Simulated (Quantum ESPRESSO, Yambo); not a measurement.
# ZrS2 (P-3m1): G0W0 with Yambo, start to end, part 2 of 3

How does a plane-wave GW calculation on ZrS2 (P-3m1) run from the first input to the gap?

Quantum ESPRESSO 7.5 and Yambo 5.3.0; PBE and many-body steps on it, plane waves. Known limits of the many-body steps: not at the basis limit.

So far. Step 2 (Ground state): The gap is indirect, with the least direct gap 0.55 eV higher. Step 3 (Bands along the symmetry lines): The gap is 1.020 eV, −0.024 eV from the run before at this level.

## Step 4: Empty states on the mesh, 6×6×4 mesh, 196 bands

Level of this step: DFT, PBE with spin-orbit coupling, plane waves, norm-conserving pseudopotentials (Quantum ESPRESSO).

The sums over transitions need many empty states on a uniform mesh; this step solves for them.

pw.in reads:

```
&control
  calculation = 'nscf'
  prefix = 'x'
  outdir = 'o'
  pseudo_dir = 'pseudo'
/
&system
  ibrav = 0
  nat = 3
  ntyp = 2
  ecutwfc = 58.0
  nbnd = 196
  force_symmorphic = .true.
  noncolin = .true.
  lspinorb = .true.
/
&electrons
  conv_thr = 1e-9
  electron_maxstep = 80
  diago_full_acc = .true.
  diago_thr_init = 5e-6
/
ATOMIC_SPECIES
  Zr 91.224 Zr.upf
  S 32.06 S.upf
CELL_PARAMETERS angstrom
  3.6913825498 0.0000000000 0.0000000000
  -1.8456912749 3.1968310632 0.0000000000
  0.0000000000 0.0000000000 6.0410770100
ATOMIC_POSITIONS crystal
  Zr 0.0000000000 0.0000000000 0.0000000000
  S 0.6666666667 0.3333333333 0.7620900300
  S 0.3333333333 0.6666666667 0.2379099700
K_POINTS automatic
  6 6 4 0 0 0
```

Launch:

```console
> OMP_NUM_THREADS=1 mpirun -n 4 pw.x -nk 4 -in pw.in > pw.out
```

Log:

```text
[banner, memory and clock lines left out]
Program PWSCF v.7.5 starts

     Atomic positions and unit cell read from directory:
     o/x.save/

     Message from routine setup:
     using ibrav=0 with symmetry is DISCOURAGED, use correct ibrav instead

     G-vector sticks info

     bravais-lattice index     =            0
     lattice parameter (alat)  =       6.9757  a.u.
     unit-cell volume          =     481.0827 (a.u.)^3
     number of atoms/cell      =            3
     number of atomic types    =            2
     number of electrons       =        24.00
     number of Kohn-Sham states=          196
     kinetic-energy cutoff     =      58.0000  Ry
     charge density cutoff     =     232.0000  Ry
     Exchange-correlation= PBE
                           (   1   4   3   4   0   0   0)
     Non magnetic calculation with spin-orbit

     celldm(1)=   6.975702  celldm(2)=   0.000000  celldm(3)=   0.000000
     celldm(4)=   0.000000  celldm(5)=   0.000000  celldm(6)=   0.000000

     crystal axes: (cart. coord. in units of alat)
               a(1) = (   1.000000   0.000000   0.000000 )
               a(2) = (  -0.500000   0.866025   0.000000 )
               a(3) = (   0.000000   0.000000   1.636535 )

     reciprocal axes: (cart. coord. in units 2 pi/alat)
               b(1) = (  1.000000  0.577350 -0.000000 )
               b(2) = (  0.000000  1.154701  0.000000 )
               b(3) = (  0.000000 -0.000000  0.611047 )
     Pseudo is Norm-conserving + core correction, Zval = 12.0
     Generated using ONCVPSP code by D. R. Hamann
     Using radial grid of 1622 points, 10 beta functions with:
     Pseudo is Norm-conserving + core correction, Zval =  6.0
     Generated using ONCVPSP code by D. R. Hamann
     Using radial grid of 1146 points, 10 beta functions with:
     Zr               12.00    91.22400     Zr( 1.00)
     S                 6.00    32.06000     S ( 1.00)

     12 Sym. Ops., with inversion, found

   Cartesian axes

     site n.     atom                  positions (alat units)
         1        Zr     tau(   1) = (   0.0000000   0.0000000   0.0000000  )
         2        S      tau(   2) = (   0.5000000   0.2886751   1.2471871  )
         3        S      tau(   3) = (  -0.0000000   0.5773503   0.3893480  )

     number of k points=    24
                       cart. coord. in units 2pi/alat
        k(    1) = (   0.0000000   0.0000000   0.0000000), wk =   0.0069444
        k(    2) = (   0.0000000   0.0000000   0.1527618), wk =   0.0138889
        k(    3) = (   0.0000000   0.0000000  -0.3055235), wk =   0.0069444
[...]
[... 12 further rows ...]
        k(   23) = (   0.0000000   0.3849002  -0.1527618), wk =   0.0416667
        k(   24) = (  -0.1666667   0.4811252  -0.1527618), wk =   0.0833333

     Dense  grid:    28651 G-vectors     FFT dimensions: (  36,  36,  60)

     The potential is recalculated from file :
     o/x.save/charge-density

     Starting wfcs are   36 randomized atomic wfcs +  160 random wfcs

     Band Structure Calculation

     End of band structure calculation

          k = 0.0000 0.0000 0.0000 (  3633 PWs)   bands (ev):

   -42.4877 -42.4877 -21.6653 -21.6653 -19.9486 -19.9486 -19.8445 -19.8445
    -6.0822  -6.0822  -4.6868  -4.6868   2.2863   2.2863   3.7089   3.7089
     3.7239   3.7239   6.3333   6.3333   6.4452   6.4452   6.4686   6.4686
[...]
[... 13 further rows ...]
[...]
61.5761  61.5761  61.8226  61.8226

          k = 0.0000 0.0000 0.1528 (  3598 PWs)   bands (ev):

[...]
[... 13 further rows ...]
[...]
62.2253  62.2253  62.5651  62.5651

          k = 0.0000 0.0000-0.3055 (  3616 PWs)   bands (ev):

[...]
27.6038  27.6038  28.5709  28.5709  32.2666  32.2666  32.2910  32.2910
     [... 13 further rows ...]
    60.1694  60.1694  60.1730  60.1730  61.6452  61.6452  61.6694  61.6694
    63.2835  63.2835  63.2864  63.2864

          k = 0.0000 0.1925 0.0000 (  3585 PWs)   bands (ev):

     [... further k-points ...]

     highest occupied, lowest unoccupied level (ev):     6.4686    7.5134

     XML data file, pseudopotentials, collected wavefunctions
```

The job ended after 54 s (4 MPI ranks of AMD EPYC 7R43, shared host; peak memory 0.74 GiB; 3.5 min of CPU time).

This step gave:

* gap: 1.045 eV
* k of the valence top: 0, 0, 0
* k of the conduction bottom: 0, -0.5, -0.5
* least direct gap: 1.600 eV
* k points computed: 24
* lowest point of the top converged band, above the valence top: 55.3540 eV

On this mesh the gap is 1.045 eV.

## Step 5: Conversion and set-up

This step: Yambo 5.3.0; conversion and set-up on PBE with spin-orbit coupling, plane waves, norm-conserving pseudopotentials.

The states are converted to the many-body program's format and the q mesh is built.

Launch:

```console
> (cd o/x.save; p2y > p2y.log; mv SAVE ../..); yambo > setup.log
```

Log:

```text
 Yambo, version 5.3.0

 [02] CORE Variables Setup
 =========================

  [02.01] Unit cells
  ==================

  Cell kind             :  HCP
  Atoms in the cell     :  Zr  S
  number of Zr atoms    :  1
  number of S  atoms    :  2

  List of atomic masses
  Mass of Zr    :  91.22400
  Mass of S     :  32.06000

  List of atomic coordinates    : [cc]
  Zr1       :  0.000000  0.000000  0.000000  order 1
  S1       :  3.487851  2.013712  8.700005  order 2
  S2       : -0.34879E-09   4.0274       2.7160      order 3

  Alat factors          :   6.97570   6.04114  11.41598 [a.u.]
  Direct lattice volume :  481.0827 [a.u.]
  Direct lattice vectors:  A[ 1 ]  A[ 2 ]  A[ 3 ]
   A[ 1 ]:  1.000000  0.000000  0.000000  [iru]
   6.975702  0.000000  0.000000  [cc]
   A[ 2 ]: -0.500000  1.000000  0.000000  [iru]
  -3.487851  6.041135  0.000000  [cc]
   A[ 3 ]:  0.000000  0.000000  1.000000  [iru]
    0.00000   0.00000  11.41598  [cc]

  Recip. lattice volume :  0.515608 [a.u.]
  Recip. lattice vectors:  B[ 1 ]  B[ 2 ]  B[ 3 ]
   B[ 1 ]:  1.000000  0.500000  0.000000  [iku]
   0.900724  0.520033 -0.000000  [cc]
   B[ 2 ]:  0.000000  1.000000  0.000000  [iku]
   0.000000  1.040067  0.000000  [cc]
   B[ 3 ]:  0.000000  0.000000  1.000000  [iku]
   0.000000 -0.000000  0.550385  [cc]

  [02.02] Symmetries
  ==================

  Inversion symmetry    : yes
  Spatial inversion     : yes
  Inversion index       :   7
  K-space Time-reversal : no
  Magnetic symmetries   : no
  Group table correct   : yes
  Symmetries units      :  [cc]

   [S  1]:   1.0000       0.0000       0.0000     -0.49335E-17   1.0000       0.0000       0.0000       0.0000       1.0000
   [S  2]:   1.0000       0.0000       0.0000     -0.49335E-17  -1.0000       0.0000       0.0000       0.0000      -1.0000
   [S  3]: -0.500000  0.866025  0.000000 -0.866025 -0.500000  0.000000  0.000000  0.000000  1.000000
[...]
[S 11]:  0.500000  0.866025  0.000000  0.866025 -0.500000  0.000000  0.000000  0.000000  1.000000
   [S 12]:  0.500000 -0.866025  0.000000 -0.866025 -0.500000  0.000000  0.000000  0.000000  1.000000

  [02.03] Reciprocal space
  ========================

  nG shells         :  1393
  nG charge         :  28651
  nG WFs            :   4537
  nC WFs            :   3633
  G-vecs. in first 80 shells:  [ Number ]
     1    3    9   11   23   35   37   43   55
    67   73   85   97   99  111  123  135  147
   159  161  185  197  209  233  245  251  263
[...]
941   953   965   989   991  1003  1015  1039
  ...
  Shell energy in first 80 shells:  [ mHa ]
[...]
9238.71      9259.76      9454.70      9585.11      9693.56      10017.1      10234.4      10276.5      10277.0
    10320.5      10428.0      10817.9      10882.4      11077.3      11207.7      11316.2      11358.3      11509.7
[...]
K [14]         [rlu]:  0.166667  0.166667  0.250000
         WF components:   3605
  [... 9 further k-points ...]
  K [24]         [rlu]: -0.166667  0.500000 -0.250000
         WF components:   3584

  [02.05] Energies & Occupations
  ==============================

  [X] === General ===
  [X] Electronic Temperature                        :  0.000000  0.000000 [eV K]
  [X] Bosonic    Temperature                        :  0.000000  0.000000 [eV K]
  [X] Finite Temperature mode                       : no
  [X] El. density                                   :  0.33666E+24 [cm-3]
  [X] Fermi Level                                   :  6.468583 [eV]

  [X] === Gaps and Widths ===
  [X] Conduction Band Min                           :  1.044785 [eV]
  [X] Valence Band Max                              :  0.000000 [eV]
  [X] Filled Bands                                  :  24
  [X] Empty Bands                                   :   25  196
  [X] Direct Gap                                    :  1.599761 [eV]
  [X] Direct Gap localized at k                     :  1
  [X] Indirect Gap                                  :  1.044785 [eV]
  [X] Indirect Gap between kpts                     :   1  12
  [X] Last valence band width                       :  1.723314 [eV]
  [X] 1st conduction band width                     :  1.262790 [eV]

  E @ K [ 1]:  [eV]
  -48.95623 -48.95623 -28.13393 -28.13393 -26.41719 -26.41719 -26.31305 -26.31305
[...]
occ @ K [ 1]
[...]
E @ K [ 2]:  [eV]
[...]
occ @ K [ 2]
[...]
E @ K [ 3]:  [eV]
[...]
occ @ K [ 3]
[...]
E @ K [ 8]:  [eV]
[...]
occ @ K [ 8]
[...]
E @ K [ 9]:  [eV]
[...]
occ @ K [ 9]
[...]
E @ K [10]:  [eV]
[...]
occ @ K [10]
[...]
E @ K [11]:  [eV]
[...]
occ @ K [11]
[...]
E @ K [12]:  [eV]
[...]
occ @ K [12]
[...]
E @ K [13]:  [eV]
[...]
occ @ K [13]
[...]
E @ K [14]:  [eV]
[...]
occ @ K [14]
[...]
[... 9 further k-points ...]
  E @ K [24]:  [eV]
[...]
occ @ K [24]
[...]
0.000000  0.000000  0.000000  0.000000  0.000000  0.000000  0.000000  0.000000
   0.000000  0.000000  0.000000  0.000000  0.000000  0.000000  0.000000  0.000000

 [03] Transferred momenta grid and indexing
 ==========================================

 IBZ Q-points                                      :  24
 BZ  Q-points                                      :  144

 K/Q-points units:
 rlu = crystal or reduced units; cc = cartesian coordinates; iku = interal k-units

 Q [ 1]         [rlu]:  0.000000  0.000000  0.000000
 Q [ 2]         [rlu]:  0.000000  0.000000  0.250000
 Q [ 3]         [rlu]:  0.000000  0.000000 -0.500000
[...]
Q [ 8]         [rlu]: -0.18989E-17  0.33333      0.25000
 Q [ 9]         [rlu]: -0.18989E-17  0.33333     -0.50000
 Q [10]         [rlu]:  0.28483E-17 -0.50000       0.0000
     [... 12 further rows ...]
 Q [23]         [rlu]: -0.18989E-17  0.33333     -0.25000
 Q [24]         [rlu]: -0.166667  0.500000 -0.250000

  [03.01] X indexes
  =================

   [03.01.01] Sigma indexes
   ========================

 [06] Game Over & Game summary
```

Hardware: 1 MPI rank.

(Continued in part 3 of 3.)

[Paths, hosts, dates, memory and timing lines, banners, echoed tables and standing remarks are left out of the program output.]

[Logs are printed without paths, hosts, clocks, repeated set-up lines and the standing remarks that a program may print on its own settings, such as how far it seeks lower states.]

[Runs of the session that timed out or met a known fault of the program may be left out.]

[Hosts, paths, dates, database ids (printed as entryN), source tags and the programs' standing remarks are cut or masked in the printed files.]
